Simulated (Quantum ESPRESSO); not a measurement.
# Monolayer InSe: surface electronic structure, part 3 of 6

Aim: the bands that angle-resolved photoemission would see on monolayer InSe, and the vacuum level.

From the literature, measured:
- Spin–orbit splitting, v1 (±3/2) to v1 (±1/2) splitting at Gamma: 400 meV (micro-ARPES; exfoliated monolayer under graphene; 100 K; Graphene-covered monolayer; splitting between valence subbands, may include more than pure spin-orbit coupling; large uncertainty). “Indirect to direct gap crossover in two-dimensional InSe revealed by ARPES”, 2019, arxiv:1901.06943.

Quantum ESPRESSO 7.5; DFT, PBEsol, plane waves, ultrasoft GBRV pseudopotentials, scalar-relativistic (the session's first sound run).

So far, gap on the k-mesh (eV): step 2 (the crystal that the slab is cut from) 0.323.

### Step 4. Self-consistent run

The self-consistent run comes first.

File scf.in:

```
&control
  calculation = 'scf'
  prefix = 'pes'
  outdir = './tmp'
  pseudo_dir = './pp'
  tprnfor = .true.
/
&system
  ibrav = 0
  nat = 4
  ntyp = 2
  ecutwfc = 40.0
  ecutrho = 200.0
  occupations = 'smearing'
  nbnd = 27
  smearing = 'fd'
  degauss = 0.00147
/
&electrons
  conv_thr = 2.4e-08
  mixing_beta = 0.3
  electron_maxstep = 120
  mixing_mode = 'local-TF'
/
ATOMIC_SPECIES
Se 78.9710 se_pbesol_v1.uspp.F.UPF
In 114.8180 in_pbesol_v1.4.uspp.F.UPF
CELL_PARAMETERS angstrom
 3.999999720 0.000000000 0.000000000
 -1.999999860 3.464099750 0.000000000
 0.000000000 0.000000000 20.357710560
ATOMIC_POSITIONS crystal
Se 0.333333330 0.666666670 0.630373120
In 0.666666670 0.333333330 0.567715500
In 0.666666670 0.333333330 0.432348150
Se 0.333333330 0.666666670 0.369729060
K_POINTS automatic
6 6 1 0 0 0
```

Command:

```
$ OMP_NUM_THREADS=1 mpirun -n 4 pw.x -nk 4 -in scf.in > scf.out
```

What it wrote:

```text
[banner, memory and clock lines left out]
Program PWSCF v.7.5 starts

          URL

     Message from routine setup:
     using ibrav=0 with symmetry is DISCOURAGED, use correct ibrav instead

     G-vector sticks info

     bravais-lattice index     =            0
     lattice parameter (alat)  =       7.5589  a.u.
     unit-cell volume          =    1903.6008 (a.u.)^3
     number of atoms/cell      =            4
     number of atomic types    =            2
     number of electrons       =        38.00
     number of Kohn-Sham states=           27
     kinetic-energy cutoff     =      40.0000  Ry
     charge density cutoff     =     200.0000  Ry
     scf convergence threshold =      2.4E-08
     mixing beta               =       0.3000
     number of iterations used =            8  local-TF  mixing
     Exchange-correlation= SLA  PW   PSX  PSC
                           (   1   4  10   8   0   0   0)

     celldm(1)=   7.558904  celldm(2)=   0.000000  celldm(3)=   0.000000
     celldm(4)=   0.000000  celldm(5)=   0.000000  celldm(6)=   0.000000

     crystal axes: (cart. coord. in units of alat)
               a(1) = (   1.000000   0.000000   0.000000 )
               a(2) = (  -0.500000   0.866025   0.000000 )
               a(3) = (   0.000000   0.000000   5.089428 )

     reciprocal axes: (cart. coord. in units 2 pi/alat)
               b(1) = (  1.000000  0.577351 -0.000000 )
               b(2) = (  0.000000  1.154701  0.000000 )
               b(3) = (  0.000000 -0.000000  0.196486 )

     PseudoPot. # 1 for Se read from file:
     ./pp/se_pbesol_v1.uspp.F.UPF
     Pseudo is Ultrasoft + core correction, Zval =  6.0
     Generated by new atomic code, or converted to UPF format
     Using radial grid of  877 points,  6 beta functions with:
                l(1) =   0
                l(2) =   0
                l(3) =   1
                l(4) =   1
                l(5) =   2
                l(6) =   2
     Q(r) pseudized with  8 coefficients,  rinner =    1.300   1.300   1.300
                                                       1.300   1.300

     PseudoPot. # 2 for In read from file:
     ./pp/in_pbesol_v1.4.uspp.F.UPF
     Pseudo is Ultrasoft + core correction, Zval = 13.0
     Generated by new atomic code, or converted to UPF format
     Using radial grid of  889 points,  6 beta functions with:
                l(1) =   0
                l(2) =   0
                l(3) =   1
                l(4) =   1
                l(5) =   2
                l(6) =   2
     Q(r) pseudized with  6 coefficients,  rinner =    1.400   1.400   1.400
                                                       1.400   1.400

     atomic species   valence    mass     pseudopotential
     Se                6.00    78.97100     Se( 1.00)
     In               13.00   114.81800     In( 1.00)

      6 Sym. Ops. (no inversion) found

   Cartesian axes

     site n.     atom                  positions (alat units)
         1        Se     tau(   1) = (  -0.0000000   0.5773500   3.2082386  )
         2        In     tau(   2) = (   0.5000000   0.2886750   2.8893472  )
         3        In     tau(   3) = (   0.5000000   0.2886750   2.2004048  )
         4        Se     tau(   4) = (  -0.0000000   0.5773500   1.8817094  )

     number of k points=     7  Fermi-Dirac smearing, width (Ry)=  0.0015
                       cart. coord. in units 2pi/alat
        k(    1) = (   0.0000000   0.0000000   0.0000000), wk =   0.0555556
        k(    2) = (   0.0000000   0.1924502   0.0000000), wk =   0.3333333
        k(    3) = (   0.0000000   0.3849004   0.0000000), wk =   0.3333333
        k(    4) = (   0.0000000  -0.5773505   0.0000000), wk =   0.1666667
        k(    5) = (   0.1666667   0.2886753   0.0000000), wk =   0.3333333
        k(    6) = (   0.1666667   0.4811254   0.0000000), wk =   0.6666667
        k(    7) = (   0.3333333   0.5773505   0.0000000), wk =   0.1111111

     Dense  grid:    90569 G-vectors     FFT dimensions: (  36,  36, 180)

     Smooth grid:    65075 G-vectors     FFT dimensions: (  32,  32, 160)

     Initial potential from superposition of free atoms

     starting charge      34.9999, renormalised to      38.0000

     negative rho (up, down):  3.354E-04 0.000E+00
     Starting wfcs are   26 randomized atomic wfcs +    1 random wfcs

     per-process dynamical memory:    70.1 Mb

     Self-consistent Calculation

     iteration #  1     ecut=    40.00 Ry     beta= 0.30
     Davidson diagonalization with overlap
     ethr =  1.00E-02,  avg # of iterations =  6.0

     negative rho (up, down):  1.392E-05 0.000E+00

     total energy              =    -353.74566843 Ry
     estimated scf accuracy    <       4.14675456 Ry

     iteration #  2     ecut=    40.00 Ry     beta= 0.30
     Davidson diagonalization with overlap
     ethr =  1.00E-02,  avg # of iterations =  1.0

     negative rho (up, down):  4.457E-06 0.000E+00

     total energy              =    -352.75663211 Ry
     estimated scf accuracy    <       2.03092111 Ry

     iteration #  3     ecut=    40.00 Ry     beta= 0.30
     Davidson diagonalization with overlap
     ethr =  5.34E-03,  avg # of iterations =  2.0

     negative rho (up, down):  5.093E-06 0.000E+00

     total energy              =    -353.10751470 Ry
     estimated scf accuracy    <       0.07307528 Ry

     iteration #  4     ecut=    40.00 Ry     beta= 0.30
     Davidson diagonalization with overlap
     ethr =  1.92E-04,  avg # of iterations =  7.9

     negative rho (up, down):  4.043E-06 0.000E+00

     total energy              =    -353.11047582 Ry
     estimated scf accuracy    <       0.02002413 Ry

     iteration #  5     ecut=    40.00 Ry     beta= 0.30
     Davidson diagonalization with overlap
     ethr =  5.27E-05,  avg # of iterations =  2.3

     negative rho (up, down):  1.504E-06 0.000E+00

     total energy              =    -353.11367494 Ry
     estimated scf accuracy    <       0.00118957 Ry

     iteration #  6     ecut=    40.00 Ry     beta= 0.30
     Davidson diagonalization with overlap
     ethr =  3.13E-06,  avg # of iterations =  7.9

     negative rho (up, down):  9.256E-07 0.000E+00

     total energy              =    -353.11361401 Ry
     estimated scf accuracy    <       0.00066340 Ry

     iteration #  7     ecut=    40.00 Ry     beta= 0.30
     Davidson diagonalization with overlap
     ethr =  1.75E-06,  avg # of iterations =  3.7

     negative rho (up, down):  1.194E-06 0.000E+00

     total energy              =    -353.11382169 Ry
     estimated scf accuracy    <       0.00039471 Ry

     iteration #  8     ecut=    40.00 Ry     beta= 0.30
     Davidson diagonalization with overlap
     ethr =  1.04E-06,  avg # of iterations =  2.0

     negative rho (up, down):  1.427E-04 0.000E+00

     total energy              =    -353.11372073 Ry
     estimated scf accuracy    <       0.00041474 Ry

     iteration #  9     ecut=    40.00 Ry     beta= 0.30
     Davidson diagonalization with overlap
     ethr =  1.04E-06,  avg # of iterations =  5.6

     negative rho (up, down):  2.497E-04 0.000E+00

     total energy              =    -353.11378035 Ry
     estimated scf accuracy    <       0.00006299 Ry

     iteration # 10     ecut=    40.00 Ry     beta= 0.30
     Davidson diagonalization with overlap
     ethr =  1.66E-07,  avg # of iterations =  4.6

     negative rho (up, down):  3.515E-04 0.000E+00

     total energy              =    -353.11380691 Ry
     estimated scf accuracy    <       0.00002208 Ry

     iteration # 11     ecut=    40.00 Ry     beta= 0.30
     Davidson diagonalization with overlap
     ethr =  5.81E-08,  avg # of iterations =  5.4

     negative rho (up, down):  2.667E-04 0.000E+00

     total energy              =    -353.11381248 Ry
     estimated scf accuracy    <       0.00000320 Ry

     iteration # 12     ecut=    40.00 Ry     beta= 0.30
     Davidson diagonalization with overlap
     ethr =  8.42E-09,  avg # of iterations =  3.9

     negative rho (up, down):  3.261E-04 0.000E+00

     total energy              =    -353.11381393 Ry
     estimated scf accuracy    <       0.00000101 Ry

     iteration # 13     ecut=    40.00 Ry     beta= 0.30
     Davidson diagonalization with overlap
     ethr =  2.67E-09,  avg # of iterations =  3.0

     negative rho (up, down):  3.337E-04 0.000E+00

     total energy              =    -353.11381413 Ry
     estimated scf accuracy    <       0.00000004 Ry

     iteration # 14     ecut=    40.00 Ry     beta= 0.30
     Davidson diagonalization with overlap
     ethr =  9.61E-11,  avg # of iterations =  3.0

     negative rho (up, down):  3.565E-04 0.000E+00

     End of self-consistent calculation

          k = 0.0000 0.0000 0.0000 (  8171 PWs)   bands (ev):

   -15.2829 -15.0717 -15.0717 -14.9743 -14.9743 -14.9687 -14.9687 -14.7766
   -14.7766 -14.7710 -13.9202 -13.7521  -6.7296  -4.3227  -1.7500  -1.7500
    -1.6668  -1.6668  -1.3369   0.3458   1.5041   3.7735   3.7735   4.2542
     4.4244   5.0751   5.0751

          k = 0.0000 0.1925 0.0000 (  8167 PWs)   bands (ev):

   -15.2856 -15.1620 -15.0878 -15.0692 -14.9771 -14.9547 -14.9526 -14.8223
   -14.7789 -14.6860 -13.6329 -13.4862  -6.6002  -4.4876  -2.9901  -2.7342
    -2.0734  -1.9520  -1.2616   1.3228   2.1756   3.1316   4.0036   4.0354
     4.5749   4.8349   5.5341

          k = 0.0000 0.3849 0.0000 (  8127 PWs)   bands (ev):

   -15.3553 -15.2359 -15.2199 -15.0697 -14.9927 -14.9159 -14.9144 -14.8409
   -14.7826 -14.6253 -13.0427 -12.9309  -6.6358  -5.5282  -4.0105  -3.0146
    -2.6122  -2.4352  -1.6218   1.1766   1.4190   3.2581   3.5389   4.0929
     5.3927   5.4737   6.2017

          k = 0.0000-0.5774 0.0000 (  8118 PWs)   bands (ev):

   -15.4055 -15.2923 -15.2187 -15.0715 -15.0003 -14.8967 -14.8934 -14.8482
   -14.7838 -14.6027 -12.7065 -12.6173  -6.9570  -6.1825  -3.8515  -2.8455
    -2.8415  -2.6465  -2.2425   1.0053   1.0960   2.9173   3.2431   4.0324
     5.8822   6.3504   6.7733

          k = 0.1667 0.2887 0.0000 (  8143 PWs)   bands (ev):

   -15.3261 -15.2172 -15.2007 -15.0740 -14.9824 -14.9323 -14.9305 -14.8323
   -14.7847 -14.6386 -13.1978 -13.0769  -6.5360  -5.1296  -3.7191  -2.9744
    -2.9232  -2.6813  -1.3941   1.8927   2.0423   3.0760   3.9867   4.0274
     4.6128   5.2844   5.6395

          k = 0.1667 0.4811 0.0000 (  8112 PWs)   bands (ev):

   -15.3931 -15.2842 -15.2194 -15.0833 -14.9858 -14.9116 -14.9089 -14.8348
   -14.7918 -14.6057 -12.7116 -12.6223  -6.7943  -5.9490  -3.9460  -3.4282
    -3.3699  -2.7045  -2.0160   1.4778   1.7331   3.0254   3.6674   4.0847
     5.3520   6.2718   6.3128

          k = 0.3333 0.5774 0.0000 (  8094 PWs)   bands (ev):

   -15.4044 -15.3019 -15.2178 -15.0959 -14.9698 -14.9249 -14.9105 -14.8155
   -14.8104 -14.5991 -12.5344 -12.4586  -6.7918  -5.9930  -4.4783  -4.1325
    -3.0614  -2.5663  -2.3911   1.2540   1.9695   2.7863   3.7853   5.2256
     6.3276   6.3528   6.7911

     the Fermi energy is    -0.0704 ev

!    total energy              =    -353.11381417 Ry
     estimated scf accuracy    <       0.00000001 Ry
     smearing contrib. (-TS)   =      -0.00000000 Ry
     internal energy E=F+TS    =    -353.11381417 Ry

     The total energy is F=E-TS. E is the sum of the following terms:
     one-electron contribution =   -1161.13846440 Ry
     hartree contribution      =     595.66801830 Ry
     xc contribution           =    -133.58882645 Ry
     ewald contribution        =     345.94545837 Ry

     convergence has been achieved in  14 iterations

     negative rho (up, down):  3.565E-04 0.000E+00

     Forces acting on atoms (cartesian axes, Ry/au):

     atom    1 type  1   force =     0.00000000    0.00000000    0.00148450
     atom    2 type  2   force =     0.00000000    0.00000000    0.00165725
     atom    3 type  2   force =     0.00000000   -0.00000000   -0.00144910
     atom    4 type  1   force =     0.00000000   -0.00000000   -0.00169264

     Total force =     0.003149     Total SCF correction =     0.000550
     SCF correction compared to forces is large: reduce conv_thr to get better values

     XML data file, charge density, pseudopotentials, collected wavefunctions

                                        0.00s GPU  (     151 calls)
```

The job ended after 21 s (4 MPI ranks of Intel Xeon Platinum 8488C (Sapphire Rapids), shared host; 85 s of CPU time).

Numbers from this step:

| Item | Value |
| --- | --- |
| free energy | -4804.3582 eV |
| Fermi energy | -0.07036 eV |

### Step 5. Planar potential and vacuum level

pp.x writes the bare plus Hartree potential and average.x takes its planar mean, whose flat part in the vacuum is the vacuum level.

File pp.in:

```
&inputpp
  prefix = 'pes'
  outdir = './tmp'
  filplot = 'v.dat'
  plot_num = 11
/
```

File average.in:

```
1
v.dat
1.0
400
3
3.779
```

Command:

```
$ OMP_NUM_THREADS=1 pp.x -in pp.in > pp.out
$ OMP_NUM_THREADS=1 average.x < average.in > average.out
```

What it wrote:

```text
[banner, memory and clock lines left out]
Program POST-PROC v.7.5 starts

          URL

     ./tmp/pes.save/

     IMPORTANT: XC functional enforced from input :
     Exchange-correlation= PBESOL
                           (   1   4  10   8   0   0   0)
     Any further DFT definition will be discarded
     Please, verify this is what you really want

     G-vector sticks info

     negative rho (up, down):  3.565E-04 0.000E+00

     Calling punch_plot, plot_num =  11
     Writing data to file  v.dat
     Message from routine chdens:
     namelist plot not found or invalid, exiting
```

Elapsed: 3.6 s, on 1 MPI rank.

Numbers from this step:

```yaml
ionisation_potential_upper_face: 5.987 eV
upper_vacuum_level_less_the_lowest_empty_level_kohn_sham_affinity: 4.379 eV
ionisation_potential_lower_face: 5.987 eV
```

From the valence-band maximum. Planar mean, electrostatic potential against z:

| z (Å) | planar mean, electrostatic potential (eV) |
| --- | --- |
| 0.0 | 5.99 |
| 0.5 | 5.99 |
| 1.0 | 5.99 |
| 1.5 | 5.99 |
| 2.0 | 5.99 |
| 2.5 | 5.99 |
| 3.0 | 5.99 |
| 3.5 | 5.99 |
| 4.0 | 5.98 |
| 4.5 | 5.98 |
| 5.0 | 5.96 |
| 5.5 | 5.89 |
| 6.0 | 5.57 |
| 6.5 | 4.15 |
| 7.0 | -1.87 |
| 7.5 | -9.83 |
| 8.0 | -7.91 |
| 8.5 | -8.55 |
| 9.0 | -8.30 |
| 9.5 | -1.83 |
| 10.0 | 2.88 |
| 10.5 | 2.22 |
| 11.0 | -3.91 |
| 11.5 | -9.12 |
| 12.0 | -7.77 |
| 12.5 | -8.82 |
| 13.0 | -8.53 |
| 13.5 | 0.687 |
| 14.0 | 4.78 |
| 14.5 | 5.72 |
| 15.0 | 5.93 |
| 15.5 | 5.97 |
| 16.0 | 5.98 |
| 16.5 | 5.99 |
| 17.0 | 5.99 |
| 17.5 | 5.99 |
| 18.0 | 5.99 |
| 18.5 | 5.99 |
| 19.0 | 5.99 |
| 19.5 | 5.99 |
| 20.0 | 5.99 |

(Part 3 of 6 ends here.)

[Logs are printed without paths, hosts, clocks, repeated set-up lines and the standing remarks that a program may print on its own settings, such as how far it seeks lower states.]

[Hosts, paths, dates, database ids (printed as entryN), source tags and the programs' standing remarks are cut or masked in the printed files.]

[Maps of the electrostatic potential energy from the unnamed code leave out the sawtooth potential of an applied field or a dipole correction, so their vacuum need not be flat; work functions include it.]
